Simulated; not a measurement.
# From PBE to G0W0: Diamond (Fd-3m, 2 atoms a cell)

How far does one-shot GW move the PBE gap of Diamond (Fd-3m, 2 atoms a cell)?

Program: an electronic-structure code. Level of theory: PBE, then G0W0 on it, plane waves, PAW. Results are calculated unless marked as measured.

**The experiments to reproduce.**

- Gap 5.47 eV: experimental band gap used as input; bulk crystal (quoted in “Enhanced Electron Emission Performance and Air‐Surface Stability in ScO‐Terminated Diamond for Thermionic Energy Converters”, 2024, pmc:11600692).

- Gap 5.5 eV: band gap, experimental literature value; bulk crystal (quoted in “Fermi level pinning by defects can explain the large reported carbon 1s binding energy variations in diamond”, 2019, arxiv:1902.02958).

## 1. The starting structure

It takes space group Fd-3m (No. 227, cubic). The conventional cell has a = 3.567 Å, b = 3.567 Å, c = 3.567 Å, α = 90.00°, β = 90.00°, γ = 90.00°. Nearest to C lie 4 C at 1.54 Å.

The cell and positions come from the Crystallography Open Database and are kept as given unless a step says otherwise.

## 2. The PBE band structure

Levels along a band path and on the mesh show where this functional puts the band edges.

This step: DFT, PBE, plane waves, PAW; PAW set soft_1.

The input, input.yaml:

```yaml
crystal:
  lattice:
    - [0.0, 1.78337, 1.78337]
    - [1.78337, 0.0, 1.78337]
    - [1.78337, 1.78337, 0.0]
  atoms:
    - { symbol: C, position: [0.0, 0.0, 0.0] }
    - { symbol: C, position: [0.25, 0.25, 0.25] }
kpoints:
  mp_grid: { grid: [12, 12, 12] }
  band_path:
    path:
      - [[0.0, 0.0, 0.0], [0.5, 0.0, 0.5], [0.625, 0.25, 0.625]]
      - [[0.375, 0.375, 0.75], [0.0, 0.0, 0.0], [0.5, 0.5, 0.5], [0.5, 0.25, 0.75], [0.5, 0.0, 0.5]]
    npoints: 10
hamiltonian:
  xc: pbe
  pseudopotentials: { kind: paw, paw: { folder: soft_1 } }
scf:
  occupations: { method: fermi_dirac, width: 0.02 }
  n_extra_bands: 4
output:
  eigenvalues: true
  forces: true
  stress: true
  write_density: true
  write_potential: true
  elf: true
  volumetric_format: npy
```

Launch:

```bash
$ dft run input.yaml --threads 3 --pin off --max-ram 92160MiB --backend cuda --events-out ev --progress --plain --runs-dir out --devices 1 --max-vram 13GiB
```

Numbers of over 12 decimals in the logs are rounded to 6 here.

Log:

```text
scf.n_extra_bands = 4 over 4 filled bands (N_el = 8.0): the run solves 8 bands
GPUs: using 1 of 1 available (devices: 1).
Engine: dft, x86_64-unknown-linux-gnu
Pseudopotentials: kind: paw
Pseudopotential: C, paw, valence charge 4, recommended cutoff 420 eV (normal), soft_1/C.paw
Functional definition: PBE
  parameter kappa = 0.804
  parameter beta = 0.066725
  exchange = pbe_x(kappa = kappa, mu = beta*pi^2/3)
  correlation = pbe_c(beta = beta)
device memory: the entry about to start is reckoned to put 1.2 GiB on a device that reports 49.4 GiB free (of which the cap on the GPU budget leaves the run 13.0 GiB)
GPU FFT provider: cuFFT
GPU libraries: cuBLAS 13.8.2, cuFFT 12.4.0, cuSOLVER 12.3.4
Crystal: 2 atoms, lattice volume = 11.344 Å³
Basis set: ecut = 420 eV, 229 PW (Γ), exchange–correlation on 36×36×36 points (8 copies of the dense FFT grid, shifted against one another)
Bands: 8, of which v1, the nominal top of the filled ones, is band 4 counted from 1 (3 counted from 0)
Symmetry: 48 space group operations
Space group: Fd-3m (ITA 227), of the structure as read, at distance tolerance 2.2e-5 Å
k-points: 72 of 1728
Non-local potential: C, projectors of the file, l = 0: 2, l = 1: 2, l = 2: 1
PAW form: soft (Blöchl's): semilocal exchange-correlation on the pseudo side does not see the compensation charge
PAW one-centre angular grid: C, 110 points (default); XC on 64 Gauss nodes
Initial density: superposition of atomic densities (chi_scale 0.1, normalization cell)
Initial wavefunctions: pseudopotential atomic-orbital guess
GPU buffer pool allocated for 5832 grid points (all kernels)
GPU transforms: local potential and band sums: pruned to the plane-wave sphere, on 18×18×18
Functional: x = pbe(κ = 0.804, μ = 0.219515), c = pbe(β = 0.066725)
SCF iter   1: F=—  HF=-502.168165 eV  |F-HF|=—  |Δ(HF+E_count)|=         —  Δρ=1.39e-1  dr2=1.54e0  ethr=3.10e-3  ⟨swp⟩=4.5  Hψ=3839  notcnv=0
preconditioner: auto → none  [insulator: Δε(μ)=4.800 eV  Ē_g=19.616 eV  σ=0.020 eV  W_gap=1.00  n_scr=0 (ndim 8)  ℏωp=31.2 eV  f_vac=0.000  D(μ)=0.00/eV (n_scr^D=0)  ε∞_Penn≈3.5]
SCF iter   2: F=—  HF=-501.688410 eV  |F-HF|=—  |Δ(HF+E_count)|=   4.80e-1  Δρ=6.02e-2  dr2=2.76e-1  ethr=3.10e-3  ⟨swp⟩=2.9  Hψ=1676  notcnv=0
SCF iter   3: F=—  HF=-501.613928 eV  |F-HF|=—  |Δ(HF+E_count)|=   7.45e-2  Δρ=3.97e-3  dr2=6.65e-4  ethr=3.10e-3  ⟨swp⟩=3.0  Hψ=1152  notcnv=0
SCF iter   4: F=—  HF=-501.614534 eV  |F-HF|=—  |Δ(HF+E_count)|=   6.05e-4  Δρ=3.26e-4  dr2=3.86e-6  ethr=8.31e-6  ⟨swp⟩=2.3  Hψ=1127  notcnv=0
SCF iter   5: F=—  HF=-501.614533 eV  |F-HF|=—  |Δ(HF+E_count)|=   9.93e-7  Δρ=2.68e-5  dr2=2.59e-8  ethr=4.82e-8  ⟨swp⟩=2.2  Hψ=809  notcnv=0
SCF iter   6: F=-501.614533 eV  HF=-501.614533 eV  |F-HF|=9.72e-12  |Δ(HF+E_count)|=   5.84e-8  Δρ=8.34e-7  dr2=3.68e-11  ethr=3.24e-10  ⟨swp⟩=4.8  Hψ=2694  notcnv=0
SCF 1 converged in 6 iterations: F = -501.614533 eV  dr2 = 3.68e-11
  greatest PAW one-centre occupation: 0.646 electrons in one spin orbital (limit 2), on the C atom at site 1 (counted from 0), in its partial waves of l = 0
device memory: the entry about to start is reckoned to put 0.5 GiB on a device that reports 51.1 GiB free (of which the cap on the GPU budget leaves the run 13.0 GiB)
NSCF: frozen V_eff on 62 k-points, pencils in batches of 32, up to order 40
SCF converged after 6 iterations
Free energy (F): -501.614533 eV
Harris-Foulkes:  -501.614533 eV  (|F-HF|=9.72e-12)
Internal energy: -501.614533 eV  (E = F + TS)
E sigma→0 (E₀):  -501.614533 eV
Fermi energy:    15.420066 eV
--- Per-component energies (eV) ---
  E_band       = 34.934780
  E_kinetic    = 179.777727
  E_local      = -110.384971  (includes V_loc(G=0)·N_el)
  E_nonlocal   = 45.825680
  E_hartree    = 26.463282
  E_xc         = -95.425949
  E_vxc        = -117.854528  (∫ρ·V_xc dr)
  E_paw        = -199.908982  (= ΣΔE_a)
  E_vpaw       = -15.355682  (= ΣTr[D̂ρ^β])
  E_aug_tail   = 0.000043  (compensation charges beyond the density's cutoff)
  E_ewald      = -347.961363
  E_smearing   = -0.000000  (= −TS)
  E_closure    = 0.000000  (closes the sum)
  Σ components = -501.614533   (vs F -501.614533, Δ=0.00e0)
--- Forces (eV/Å), atoms counted from 1 ---
  atom   1  C     -0.00000000    -0.00000000    -0.00000000
  atom   2  C     -0.00000000    -0.00000000     0.00000000
  max |Σ_I F_I| component: 1.85e-16 eV/Å
--- Stress (GPa, compression-positive) ---
        1.793653       0.000000       0.000000
       -0.000000       1.793653       0.000000
       -0.000000       0.000000       1.793653
  P = ⅓ Tr σ = 1.7937 GPa (17.937 kbar)
--- Band table (eV; the first three rows and the last of 72) ---
  k-point 0: bands = ["-8.1404", "13.3471", "13.3471", "13.3471", "18.9394", "18.9394", "18.9394", "26.5974"]
  k-point 1: bands = ["-7.9480", "12.1206", "13.0238", "13.0238", "19.3615", "19.3615", "19.6521", "26.7646"]
  k-point 2: bands = ["-7.3733", "9.5897", "12.3217", "12.3217", "20.2790", "20.2790", "20.7346", "27.2470"]
  k-point 71: bands = ["1.3675", "1.3675", "5.0184", "5.0184", "23.9674", "23.9674", "25.6376", "25.6376"]
```

The job ended after 12 s (1 × NVIDIA H100 80GB HBM3 (shared by 6 runs) with 3 threads of AMD EPYC 7R13 (Zen 3), shared host; peak memory 0.88 GiB).

In the SCF lines HF is the Harris–Foulkes energy and dr2 the Hartree energy of the density residual, in eV; the loop may stop once dr2 is under the threshold and the program's other checks hold. Hψ counts applications of the Hamiltonian.

Numbers from this step:

| Quantity | Value |
| --- | --- |
| pressure | 1.794 GPa |
| filled bands | 4 |
| gap | 4.141 eV |
| valence top at | Γ |
| conduction bottom at | k = (0.350, 0.000, 0.350) |
| least direct gap | 5.592 eV |

Over mesh and path the gap is 4.141 eV, from k = Γ to k = (0.350, 0.000, 0.350). The least direct gap found is 5.592 eV, at k = Γ. On the 12×12×12 mesh alone the same run gives 4.160 eV, so that mesh misses an edge of PBE: 4.160 − 4.141 = +0.019 eV.

Electronic bands along the path, in eV, zero at the top of the highest nominally filled band; v1 is the highest filled band, c1 the lowest empty one:

```
    point      v4      v3     v2     v1     c1     c2     c3     c4
        Γ  -21.49    0.00   0.00   0.00   5.59   5.59   5.59  13.25
  halfway  -19.20   -4.52  -4.13  -4.13   4.45  10.23  11.58  11.58
        X  -12.77  -12.77  -6.31  -6.31   4.77   4.77  16.78  16.78
  halfway  -12.69  -12.51  -7.57  -6.07   5.00   6.67  16.09  16.43
        U  -12.98  -11.74  -9.32  -5.37   5.68  10.73  14.35  15.59
jump to K  -12.98  -11.74  -9.32  -5.37   5.68  10.73  14.35  15.59
  halfway  -18.93   -6.51  -5.57  -1.75   8.15   8.63  10.04  13.61
        Γ  -21.49    0.00   0.00   0.00   5.59   5.59   5.59  13.25
  halfway  -19.77   -6.59  -1.75  -1.75   7.79   7.79   8.13  14.58
        L  -15.71  -13.38  -2.81  -2.81   8.47   8.47   8.82  15.66
  halfway  -14.70  -12.37  -6.32  -4.69   8.30   9.44  13.02  14.84
        W  -11.98  -11.98  -8.33  -8.33  10.62  10.62  12.29  12.29
  halfway  -12.43  -12.43  -7.32  -7.32   6.87   6.87  15.54  15.54
        X  -12.77  -12.77  -6.31  -6.31   4.77   4.77  16.78  16.78
```

The electronic bands as a text plot (rows in eV, shown from -8.0 to 10.1 only):

```
    9.8 |    ++          +      +                  +  ++ +
    9.0 |       +              +++             +++++++  +
    8.3 |   +           +      +++++        ++++++++++++    +
    7.5 |  +     +           ++  +++      +++                +
    6.7 |              +    +     +++    ++
    6.0 | +       ++      ++        ++  ++                    +
    5.2 |++++       + ++++            ++                       ++
    4.5 |    ++++++++++
    3.7 |
    3.0 |
    2.2 |
    1.4 |
    0.7 |
   -0.1 |**                         *****
   -0.8 |  *                     *** *  ***
   -1.6 |  **                   *   *    * **
   -2.3 |   *                  *             ***
   -3.1 |    **              **   **      *     ****
   -3.8 |      *            *    *                 ***
   -4.6 |      **          *               *        * *
   -5.4 |        *       **     **                   * *
   -6.1 |       * *******                             * *       *
   -6.9 |             *        **           *                 **
   -7.6 |        *     *     ***                       * *  **
         Γ           X  U|K            Γ         L        W     X
```

ELF in the ac plane of a cell with a along [110], b along [-110] and c along [001] of the cube at fractional y = 0.000, with atoms of C within 0.2 Å of it. It is the smooth field of the valence electrons, not physical close to the nuclei.

Ten even steps from '_' (0.03) to '@' (0.89), each cell a mean:
```
__::++**++--..__::++**++--..
--++++::--++==--++++::--++==
##@@##::==@@%%##@@##::==@@%%
==%%@@##%%@@**==%%@@##%%@@**
..++**==++**::..++**==++**::
++++--__..==++++++--__..==++
++--______::==++--______::==
..____________..____________
____..--::..______..--::..__
```
Columns run along a (5.0 Å), rows up along c (3.6 Å), edges of the conventional cell, whose origin can differ from the input's. Atoms in or near the plane, at fractional coordinates: C at (0.00, 0.50), C at (0.50, 0.50), C at (0.25, 0.75), C at (0.75, 0.75).

Electrostatic potential energy in the ac plane of a cell with a along [110], b along [-110] and c along [001] of the cube at fractional y = 0.000, with atoms of C within 0.2 Å of it. With pseudopotentials it is smooth inside the atoms' cores, unlike the true potential.

Values in eV, 9 rows by 14 columns, each cell a mean:
```
 14  12   2 -10  -5   8  13  14  12   2 -10  -5   8  13
 12   6 -22 -44 -36  -4  11  12   6 -22 -44 -36  -4  11
 -1   1 -24 -45 -37  -7   1  -1   1 -24 -45 -37  -7   1
-38 -16  -3 -13  -8  -6 -31 -38 -16  -3 -13  -8  -6 -31
-48 -25   5  10  10  -8 -42 -48 -25   5  10  10  -8 -42
-23  -5  11  14  13   4 -17 -23  -5  11  14  13   4 -17
  8  11  14  14  14  13   9   8  11  14  14  14  13   9
 14  14  14  14  14  14  14  14  14  14  14  14  14  14
 14  14  13  12  12  14  14  14  14  13  12  12  14  14
```
Columns run along a (5.0 Å; values clipped at the 3rd and 97th percentile), rows up along c (3.6 Å), edges of the conventional cell, whose origin can differ from the input's. Atoms in or near the plane, at fractional coordinates: C at (0.00, 0.50), C at (0.50, 0.50), C at (0.25, 0.75), C at (0.75, 0.75).

(Continued in part 2 of 2.)

[Paths, hosts, dates, memory and timing lines, banners, echoed tables and standing remarks are left out of the program output.]

[Logs are printed without paths, hosts, clocks, repeated set-up lines and the standing remarks that a program may print on its own settings, such as how far it seeks lower states.]

[Runs of the session that timed out or met a known fault of the program may be left out.]

[Cells called generated may have been cut or substituted from an entry of the Crystallography Open Database or the Materials Project.]

[Hosts, paths, dates, database ids (printed as entryN), source tags and the programs' standing remarks are cut or masked in the printed files.]

[Where an RPA ε∞ is given, it is that of the G0W0 mesh and is not shown converged in it. Names of k-points follow the symmetry that the program found, which can be lower than the space group named. Band edges on a path are those of the sampled points; other points can move an edge, and change direct to indirect where valleys lie close.]

[Hybrid gaps are those of their k-mesh and are not shown converged in it.]
